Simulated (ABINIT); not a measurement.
# KBr (Fm-3m): a self-consistent loop beyond G0W0, cycle by cycle, part 3 of 3

Aim: iterate the self-energy on KBr (Fm-3m) and follow the gap from cycle to cycle.

ABINIT 10.8.3; PBE and many-body steps on it, plane waves. Known limits of the many-body steps: not at the basis limit; no spin-orbit coupling.

So far. Step 11 (QSGW, cycle 3): Against the cycle before, the gap moves by +0.142 eV.

### 14. QSGW, cycle 4

This step: QSGW on PBE, plane waves, norm-conserving pseudopotentials.

run.abi

```
acell 3*1.0 Angstrom
rprim 
  0.000000000000 3.300000000000 3.300000000000
  3.300000000000 0.000000000000 3.300000000000
  3.300000000000 3.300000000000 0.000000000000
ntypat 2
znucl 19 35
natom 2
typat 1 2
xred 
  0.000000000000 0.000000000000 0.000000000000
  0.500000000000 0.500000000000 0.500000000000
pp_dirpath "pseudos"
pseudos "K.upf, Br.upf"
ecut 33
ngkpt 4 4 4
nshiftk 1
shiftk 0 0 0
kptopt 1
chksymbreak 0
istwfk *1
occopt 1
irdwfk 1
optdriver 4
nband 171
gwcalctyp 28
ecutsigx 33
symsigma 0
nkptgw 8
kptgw 
  0.0000000000 0.0000000000 0.0000000000
  0.2500000000 0.0000000000 0.0000000000
  0.5000000000 0.0000000000 0.0000000000
  0.2500000000 0.2500000000 0.0000000000
  0.5000000000 0.2500000000 0.0000000000
  -0.2500000000 0.2500000000 0.0000000000
  0.5000000000 0.5000000000 0.0000000000
  -0.2500000000 0.5000000000 0.2500000000
bdgw 
  1 15
  1 15
  1 15
  1 15
  1 15
  1 15
  1 15
  1 15
ecuteps 6
irdscr 1
ppmodel 1
irdqps 1
rhoqpmix 0.3
indata_prefix "in"
outdata_prefix "out"
tmpdata_prefix "tmp"
```

Run with:

```sh
$ OMP_NUM_THREADS=1 mpirun -n 4 abinit run.abi > log
```

What it wrote:

```text
.Version 10.8.3 of ABINIT. v10.8.2 released Aug 2026.

 Symmetries : space group Fm -3 m (#225); Bravais cF (face-center cubic)
[... echo of the input left out ...]
== DATASET  1 ==================================================================
-   mpi_nproc: 4, omp_nthreads: 1 (-1 if OMP is not activated)

--- !DatasetInfo
iteration_state: {dtset: 1, }
dimensions: {natom: 2, nkpt: 8, mband: 171, nsppol: 1, nspinor: 1, nspden: 1, mpw: 4477, }
cutoff_energies: {ecut:  33.0, pawecutdg:  -1.0, }
[...]
.  kptgw no:  3; Maximum DeltaE = (  -2.071  -0.237) for band index:  1
[...]
.  kptgw no:  7; Maximum DeltaE = (  -2.556  -0.088) for band index:  1
.  kptgw no:  8; Maximum DeltaE = (  -2.522  -0.178) for band index:  1

== END DATASET(S) ==============================================================
================================================================================

 -outvars: echo values of variables after computation  --------
           etotal      0.0000000000E+00
            nband         171
             nkpt           8
          spgroup         225
 [... the other variables as echoed above ...]

 Calculation completed.
```

The job ended after 12 min (4 MPI ranks of Arm Neoverse V1, shared host; peak memory 2 GiB).

This step gave:

| Item | Value |
| --- | --- |
| quasiparticle gap on the mesh | 8.048 eV |
| gap of the density functional on the mesh | 4.436 eV |
| k of the valence top | 0, 0, 0 |
| k of the conduction bottom | 0, 0, 0 |
| least direct quasiparticle gap on the computed points | 8.048 eV |

Against the cycle before, the gap moves by +0.012 eV.

### 15. Screening, 4×4×4 mesh, 171 bands, screening to 163.3 eV

This step: RPA screening on PBE, plane waves, norm-conserving pseudopotentials.

run.abi

```
acell 3*1.0 Angstrom
rprim 
  0.000000000000 3.300000000000 3.300000000000
  3.300000000000 0.000000000000 3.300000000000
  3.300000000000 3.300000000000 0.000000000000
ntypat 2
znucl 19 35
natom 2
typat 1 2
xred 
  0.000000000000 0.000000000000 0.000000000000
  0.500000000000 0.500000000000 0.500000000000
pp_dirpath "pseudos"
pseudos "K.upf, Br.upf"
ecut 33
ngkpt 4 4 4
nshiftk 1
shiftk 0 0 0
kptopt 1
chksymbreak 0
istwfk *1
occopt 1
irdwfk 1
optdriver 3
nband 171
ecuteps 6
inclvkb 2
awtr 1
symchi 1
gwcalctyp 28
mbpt_sciss 3.841 eV
nqptdm 1
qptdm 
  0 0 0
indata_prefix "in"
outdata_prefix "out"
tmpdata_prefix "tmp"
```

What it wrote:

```text
.Version 10.8.3 of ABINIT. v10.8.2 released Aug 2026.

 Symmetries : space group Fm -3 m (#225); Bravais cF (face-center cubic)
[... echo of the input left out ...]
== DATASET  1 ==================================================================
-   mpi_nproc: 4, omp_nthreads: 1 (-1 if OMP is not activated)

--- !DatasetInfo
iteration_state: {dtset: 1, }
dimensions: {natom: 2, nkpt: 8, mband: 171, nsppol: 1, nspinor: 1, nspden: 1, mpw: 4477, }
cutoff_energies: {ecut:  33.0, pawecutdg:  -1.0, }
[...]
[... chi0 elements left out ...]
 For q-point:  0.000010 0.000020 0.000030
  dielectric constant =   2.0127
  dielectric constant without local fields =   2.3107

  Average fulfillment of the sum rule on Im[epsilon] for q-point    1 :     92.49  [%]
[... wings left out ...]
== END DATASET(S) ==============================================================
================================================================================

 -outvars: echo values of variables after computation  --------
           etotal      0.0000000000E+00
            nband         171
             nkpt           8
          spgroup         225
 [... the other variables as echoed above ...]

 Calculation completed.
```

Elapsed: 9.3 s, on 4 MPI ranks; peak memory 1.6 GiB; 37 s of CPU time.

This step gave:

```
ε∞ with local fields, on this mesh, along the program's q direction : 2.013
the same without local fields                                       : 2.311
plasma frequency                                                    : 17.52 eV
plane waves in the screening matrix                                 : 331
```

This screening uses the functional's bands under a rigid shift, the mean opening of the cycle before.

### 16. Screening, 4×4×4 mesh, 171 bands, screening to 163.3 eV

This step: RPA screening on PBE from quasiparticle energies and orbitals, plane waves, norm-conserving pseudopotentials.

Edit run.abi of step 15 so:

```diff
@@ -29,7 +29,13 @@
 symchi 1
+irdqps 1
 gwcalctyp 28
-mbpt_sciss 3.841 eV
-nqptdm 1
+nqptdm 7
 qptdm 
-  0 0 0
+  0.2500000000 0.0000000000 0.0000000000
+  0.5000000000 0.0000000000 0.0000000000
+  0.2500000000 0.2500000000 0.0000000000
+  0.5000000000 0.2500000000 0.0000000000
+  -0.2500000000 0.2500000000 0.0000000000
+  0.5000000000 0.5000000000 0.0000000000
+  -0.2500000000 0.5000000000 0.2500000000
 indata_prefix "in"
```

mrgscr.stdin

```
2
merged
q0_SCR
out_SCR
1
```

Run with:

```sh
$ OMP_NUM_THREADS=1 mpirun -n 4 abinit run.abi > log; mrgscr < mrgscr.stdin
```

What it wrote:

```text
.Version 10.8.3 of ABINIT. v10.8.2 released Aug 2026.

 Symmetries : space group Fm -3 m (#225); Bravais cF (face-center cubic)
[... echo of the input left out ...]
== DATASET  1 ==================================================================
-   mpi_nproc: 4, omp_nthreads: 1 (-1 if OMP is not activated)

--- !DatasetInfo
iteration_state: {dtset: 1, }
dimensions: {natom: 2, nkpt: 8, mband: 171, nsppol: 1, nspinor: 1, nspden: 1, mpw: 4477, }
cutoff_energies: {ecut:  33.0, pawecutdg:  -1.0, }
[...]
q-point number  1        q = ( 0.250000, 0.000000, 0.000000) [r.l.u.]
--------------------------------------------------------------------------------
[... chi0 elements left out ...]
  Average fulfillment of the sum rule on Im[epsilon] for q-point    2 :    106.51  [%]

--------------------------------------------------------------------------------
  q-point number  2        q = ( 0.500000, 0.000000, 0.000000) [r.l.u.]
--------------------------------------------------------------------------------
[... chi0 elements left out ...]
  Average fulfillment of the sum rule on Im[epsilon] for q-point    3 :    100.02  [%]

 [... 5 further q-points ...]
```

The job ended after 56 s (4 MPI ranks; peak memory 1.6 GiB).

Numbers from this step:

| Item | Value |
| --- | --- |
| plasma frequency | 17.52 eV |
| plane waves in the screening matrix | 331 |

This screening reads the quasiparticle levels of the cycle before.

### 17. QSGW, cycle 5

This step: QSGW on PBE, plane waves, norm-conserving pseudopotentials.

Edit run.abi of step 16 so:

```diff
@@ -23,12 +23,10 @@
 irdwfk 1
-optdriver 3
+optdriver 4
 nband 171
-ecuteps 6
-inclvkb 2
-awtr 1
-symchi 1
-irdqps 1
 gwcalctyp 28
-nqptdm 7
-qptdm 
+ecutsigx 33
+symsigma 0
+nkptgw 8
+kptgw 
+  0.0000000000 0.0000000000 0.0000000000
   0.2500000000 0.0000000000 0.0000000000
@@ -40,2 +38,16 @@
   -0.2500000000 0.5000000000 0.2500000000
+bdgw 
+  1 15
+  1 15
+  1 15
+  1 15
+  1 15
+  1 15
+  1 15
+  1 15
+ecuteps 6
+irdscr 1
+ppmodel 1
+irdqps 1
+rhoqpmix 0.3
 indata_prefix "in"
```

Run with:

```sh
$ OMP_NUM_THREADS=1 mpirun -n 4 abinit run.abi > log
```

What it wrote:

```text
.Version 10.8.3 of ABINIT. v10.8.2 released Aug 2026.

 Symmetries : space group Fm -3 m (#225); Bravais cF (face-center cubic)
[... echo of the input left out ...]
== DATASET  1 ==================================================================
-   mpi_nproc: 4, omp_nthreads: 1 (-1 if OMP is not activated)

--- !DatasetInfo
iteration_state: {dtset: 1, }
dimensions: {natom: 2, nkpt: 8, mband: 171, nsppol: 1, nspinor: 1, nspden: 1, mpw: 4477, }
cutoff_energies: {ecut:  33.0, pawecutdg:  -1.0, }
[...]
.  kptgw no:  3; Maximum DeltaE = (   1.641  -0.838) for band index:  1
[...]
.  kptgw no:  7; Maximum DeltaE = (   1.222  -1.270) for band index:  1
.  kptgw no:  8; Maximum DeltaE = (   1.443  -1.288) for band index:  1

== END DATASET(S) ==============================================================
================================================================================

 -outvars: echo values of variables after computation  --------
           etotal      0.0000000000E+00
            nband         171
             nkpt           8
          spgroup         225
 [... the other variables as echoed above ...]

 Calculation completed.
```

Wall time 12 min (4 MPI ranks); peak memory 2 GiB; 48 min of CPU time.

This step gave:

```yaml
quasiparticle_gap_on_the_mesh: 8.025 eV
gap_of_the_density_functional_on_the_mesh: 4.436 eV
k_of_the_valence_top: 0, 0, 0
k_of_the_conduction_bottom: 0, 0, 0
least_direct_quasiparticle_gap_on_the_computed_points: 8.025 eV
```

Against the cycle before, the gap moves by −0.023 eV.

### 18. Screening, 4×4×4 mesh, 171 bands, screening to 163.3 eV

This step: RPA screening on PBE, plane waves, norm-conserving pseudopotentials.

run.abi

```
acell 3*1.0 Angstrom
rprim 
  0.000000000000 3.300000000000 3.300000000000
  3.300000000000 0.000000000000 3.300000000000
  3.300000000000 3.300000000000 0.000000000000
ntypat 2
znucl 19 35
natom 2
typat 1 2
xred 
  0.000000000000 0.000000000000 0.000000000000
  0.500000000000 0.500000000000 0.500000000000
pp_dirpath "pseudos"
pseudos "K.upf, Br.upf"
ecut 33
ngkpt 4 4 4
nshiftk 1
shiftk 0 0 0
kptopt 1
chksymbreak 0
istwfk *1
occopt 1
irdwfk 1
optdriver 3
nband 171
ecuteps 6
inclvkb 2
awtr 1
symchi 1
gwcalctyp 28
mbpt_sciss 3.826 eV
nqptdm 1
qptdm 
  0 0 0
indata_prefix "in"
outdata_prefix "out"
tmpdata_prefix "tmp"
```

What it wrote:

```text
.Version 10.8.3 of ABINIT. v10.8.2 released Aug 2026.

 Symmetries : space group Fm -3 m (#225); Bravais cF (face-center cubic)
[... echo of the input left out ...]
== DATASET  1 ==================================================================
-   mpi_nproc: 4, omp_nthreads: 1 (-1 if OMP is not activated)

--- !DatasetInfo
iteration_state: {dtset: 1, }
dimensions: {natom: 2, nkpt: 8, mband: 171, nsppol: 1, nspinor: 1, nspden: 1, mpw: 4477, }
cutoff_energies: {ecut:  33.0, pawecutdg:  -1.0, }
[...]
[... chi0 elements left out ...]
 For q-point:  0.000010 0.000020 0.000030
  dielectric constant =   2.0136
  dielectric constant without local fields =   2.3122

  Average fulfillment of the sum rule on Im[epsilon] for q-point    1 :     92.45  [%]
[... wings left out ...]
== END DATASET(S) ==============================================================
================================================================================

 -outvars: echo values of variables after computation  --------
           etotal      0.0000000000E+00
            nband         171
             nkpt           8
          spgroup         225
 [... the other variables as echoed above ...]

 Calculation completed.
```

Elapsed: 9.3 s, on 4 MPI ranks; peak memory 1.6 GiB.

This step gave:

```
ε∞ with local fields, on this mesh, along the program's q direction : 2.014
the same without local fields                                       : 2.312
plasma frequency                                                    : 17.52 eV
plane waves in the screening matrix                                 : 331
```

This screening uses the functional's bands under a rigid shift, the mean opening of the cycle before.

### 19. Screening, 4×4×4 mesh, 171 bands, screening to 163.3 eV

This step: RPA screening on PBE from quasiparticle energies and orbitals, plane waves, norm-conserving pseudopotentials.

Edit run.abi of step 18 so:

```diff
@@ -29,7 +29,13 @@
 symchi 1
+irdqps 1
 gwcalctyp 28
-mbpt_sciss 3.826 eV
-nqptdm 1
+nqptdm 7
 qptdm 
-  0 0 0
+  0.2500000000 0.0000000000 0.0000000000
+  0.5000000000 0.0000000000 0.0000000000
+  0.2500000000 0.2500000000 0.0000000000
+  0.5000000000 0.2500000000 0.0000000000
+  -0.2500000000 0.2500000000 0.0000000000
+  0.5000000000 0.5000000000 0.0000000000
+  -0.2500000000 0.5000000000 0.2500000000
 indata_prefix "in"
```

mrgscr.stdin is that of step 16.

Run with:

```sh
$ OMP_NUM_THREADS=1 mpirun -n 4 abinit run.abi > log; mrgscr < mrgscr.stdin
```

What it wrote:

```text
.Version 10.8.3 of ABINIT. v10.8.2 released Aug 2026.

 Symmetries : space group Fm -3 m (#225); Bravais cF (face-center cubic)
[... echo of the input left out ...]
== DATASET  1 ==================================================================
-   mpi_nproc: 4, omp_nthreads: 1 (-1 if OMP is not activated)

--- !DatasetInfo
iteration_state: {dtset: 1, }
dimensions: {natom: 2, nkpt: 8, mband: 171, nsppol: 1, nspinor: 1, nspden: 1, mpw: 4477, }
cutoff_energies: {ecut:  33.0, pawecutdg:  -1.0, }
[...]
q-point number  1        q = ( 0.250000, 0.000000, 0.000000) [r.l.u.]
--------------------------------------------------------------------------------
[... chi0 elements left out ...]
  Average fulfillment of the sum rule on Im[epsilon] for q-point    2 :    106.45  [%]

--------------------------------------------------------------------------------
  q-point number  2        q = ( 0.500000, 0.000000, 0.000000) [r.l.u.]
--------------------------------------------------------------------------------
[... chi0 elements left out ...]
  Average fulfillment of the sum rule on Im[epsilon] for q-point    3 :     99.92  [%]

 [... 5 further q-points ...]
```

Elapsed: 55 s, on 4 MPI ranks; peak memory 1.6 GiB.

Numbers from this step:

| Quantity | Value |
| --- | --- |
| plasma frequency | 17.52 eV |
| plane waves in the screening matrix | 331 |

This screening reads the quasiparticle levels of the cycle before.

### 20. QSGW, cycle 6

This step: QSGW on PBE, plane waves, norm-conserving pseudopotentials.

Edit run.abi of step 19 so:

```diff
@@ -23,12 +23,10 @@
 irdwfk 1
-optdriver 3
+optdriver 4
 nband 171
-ecuteps 6
-inclvkb 2
-awtr 1
-symchi 1
-irdqps 1
 gwcalctyp 28
-nqptdm 7
-qptdm 
+ecutsigx 33
+symsigma 0
+nkptgw 8
+kptgw 
+  0.0000000000 0.0000000000 0.0000000000
   0.2500000000 0.0000000000 0.0000000000
@@ -40,2 +38,16 @@
   -0.2500000000 0.5000000000 0.2500000000
+bdgw 
+  1 15
+  1 15
+  1 15
+  1 15
+  1 15
+  1 15
+  1 15
+  1 15
+ecuteps 6
+irdscr 1
+ppmodel 1
+irdqps 1
+rhoqpmix 0.3
 indata_prefix "in"
```

Run with:

```sh
$ OMP_NUM_THREADS=1 mpirun -n 4 abinit run.abi > log
```

What it wrote:

```text
.Version 10.8.3 of ABINIT. v10.8.2 released Aug 2026.

 Symmetries : space group Fm -3 m (#225); Bravais cF (face-center cubic)
[... echo of the input left out ...]
== DATASET  1 ==================================================================
-   mpi_nproc: 4, omp_nthreads: 1 (-1 if OMP is not activated)

--- !DatasetInfo
iteration_state: {dtset: 1, }
dimensions: {natom: 2, nkpt: 8, mband: 171, nsppol: 1, nspinor: 1, nspden: 1, mpw: 4477, }
cutoff_energies: {ecut:  33.0, pawecutdg:  -1.0, }
[...]
.  kptgw no:  3; Maximum DeltaE = (  -2.427  -0.512) for band index:  1
[...]
.  kptgw no:  7; Maximum DeltaE = (  -1.306  -1.220) for band index:  1
.  kptgw no:  8; Maximum DeltaE = (  -1.725  -1.043) for band index:  1

== END DATASET(S) ==============================================================
================================================================================

 -outvars: echo values of variables after computation  --------
           etotal      0.0000000000E+00
            nband         171
             nkpt           8
          spgroup         225
 [... the other variables as echoed above ...]

 Calculation completed.
```

Run time: 12 min. Hardware: 4 MPI ranks; peak memory 2 GiB.

This step gave:

```yaml
quasiparticle_gap_on_the_mesh: 8.012 eV
gap_of_the_density_functional_on_the_mesh: 4.436 eV
k_of_the_valence_top: 0, 0, 0
k_of_the_conduction_bottom: 0, 0, 0
least_direct_quasiparticle_gap_on_the_computed_points: 8.012 eV
```

Against the cycle before, the gap moves by −0.013 eV.

### 21. The runs together

Times are wall times on 4 MPI ranks of Arm Neoverse V1, shared host, good to a factor of about two. A run's time includes the screening step that it read.

```
          run   mesh  bands  screening cutoff (eV)  DFT gap (eV)  gap on the mesh (eV)  direct (eV)  ε∞ used    time
         G0W0  4×4×4    171                  163.3         4.436                 6.905        6.905     2.37    78 s
QSGW, cycle 1  4×4×4    171                  163.3         4.436                 7.427        7.427     2.37  13 min
QSGW, cycle 2  4×4×4    171                  163.3         4.436                 7.894        7.894     2.05  13 min
QSGW, cycle 3  4×4×4    171                  163.3         4.436                 8.036        8.036     2.02  13 min
QSGW, cycle 4  4×4×4    171                  163.3         4.436                 8.048        8.048     2.01  13 min
QSGW, cycle 5  4×4×4    171                  163.3         4.436                 8.025        8.025     2.01  13 min
QSGW, cycle 6  4×4×4    171                  163.3         4.436                 8.012        8.012     2.01  13 min
```

### 22. Results

| Quantity | Value |
| --- | --- |
| G0W0 | 6.905 eV |
| QSGW, cycle 1 | 7.427 eV |
| QSGW, cycle 2 | 7.894 eV |
| QSGW, cycle 3 | 8.036 eV |
| QSGW, cycle 4 | 8.048 eV |
| QSGW, cycle 5 | 8.025 eV |
| QSGW, cycle 6 | 8.012 eV |
| known limits | not at the basis limit; no spin-orbit coupling |

**Reading.** Only the bands that the input lists are updated; the others, empty or deep, keep the functional's energies or take a rigid shift. QSGW ends at 8.01 eV, +1.11 eV from G0W0, after 6 cycles that took 77 min beside the first screening; the last moved the gap by 0.013 eV. Bands and cutoff are finite, so the gap is not at the basis limit. The miss can reach some tenths of an eV and take either sign; the mesh is an error of its own. In the updated screening the q = 0 part is built from Kohn-Sham bands under a rigid shift, the other q from the quasiparticle levels. The many-body steps are scalar-relativistic: spin-orbit coupling is not in them.

[Paths, hosts, dates, memory and timing lines, banners, echoed tables and standing remarks are left out of the program output.]

[Logs are printed without paths, hosts, clocks, repeated set-up lines and the standing remarks that a program may print on its own settings, such as how far it seeks lower states.]

[Runs of the session that timed out or met a known fault of the program may be left out.]

[Hosts, paths, dates, database ids (printed as entryN), source tags and the programs' standing remarks are cut or masked in the printed files.]

[G0W0 gaps are taken among the corrected bands and points alone; a level outside them can change the order at an edge.]

[Where the unnamed code stands beside ABINIT at settings called matched, ABINIT's density can come from a denser mesh and the files from another edition; pairs whose starting gaps differed by over 0.03 eV were left out, so agreement reads better than it is.]
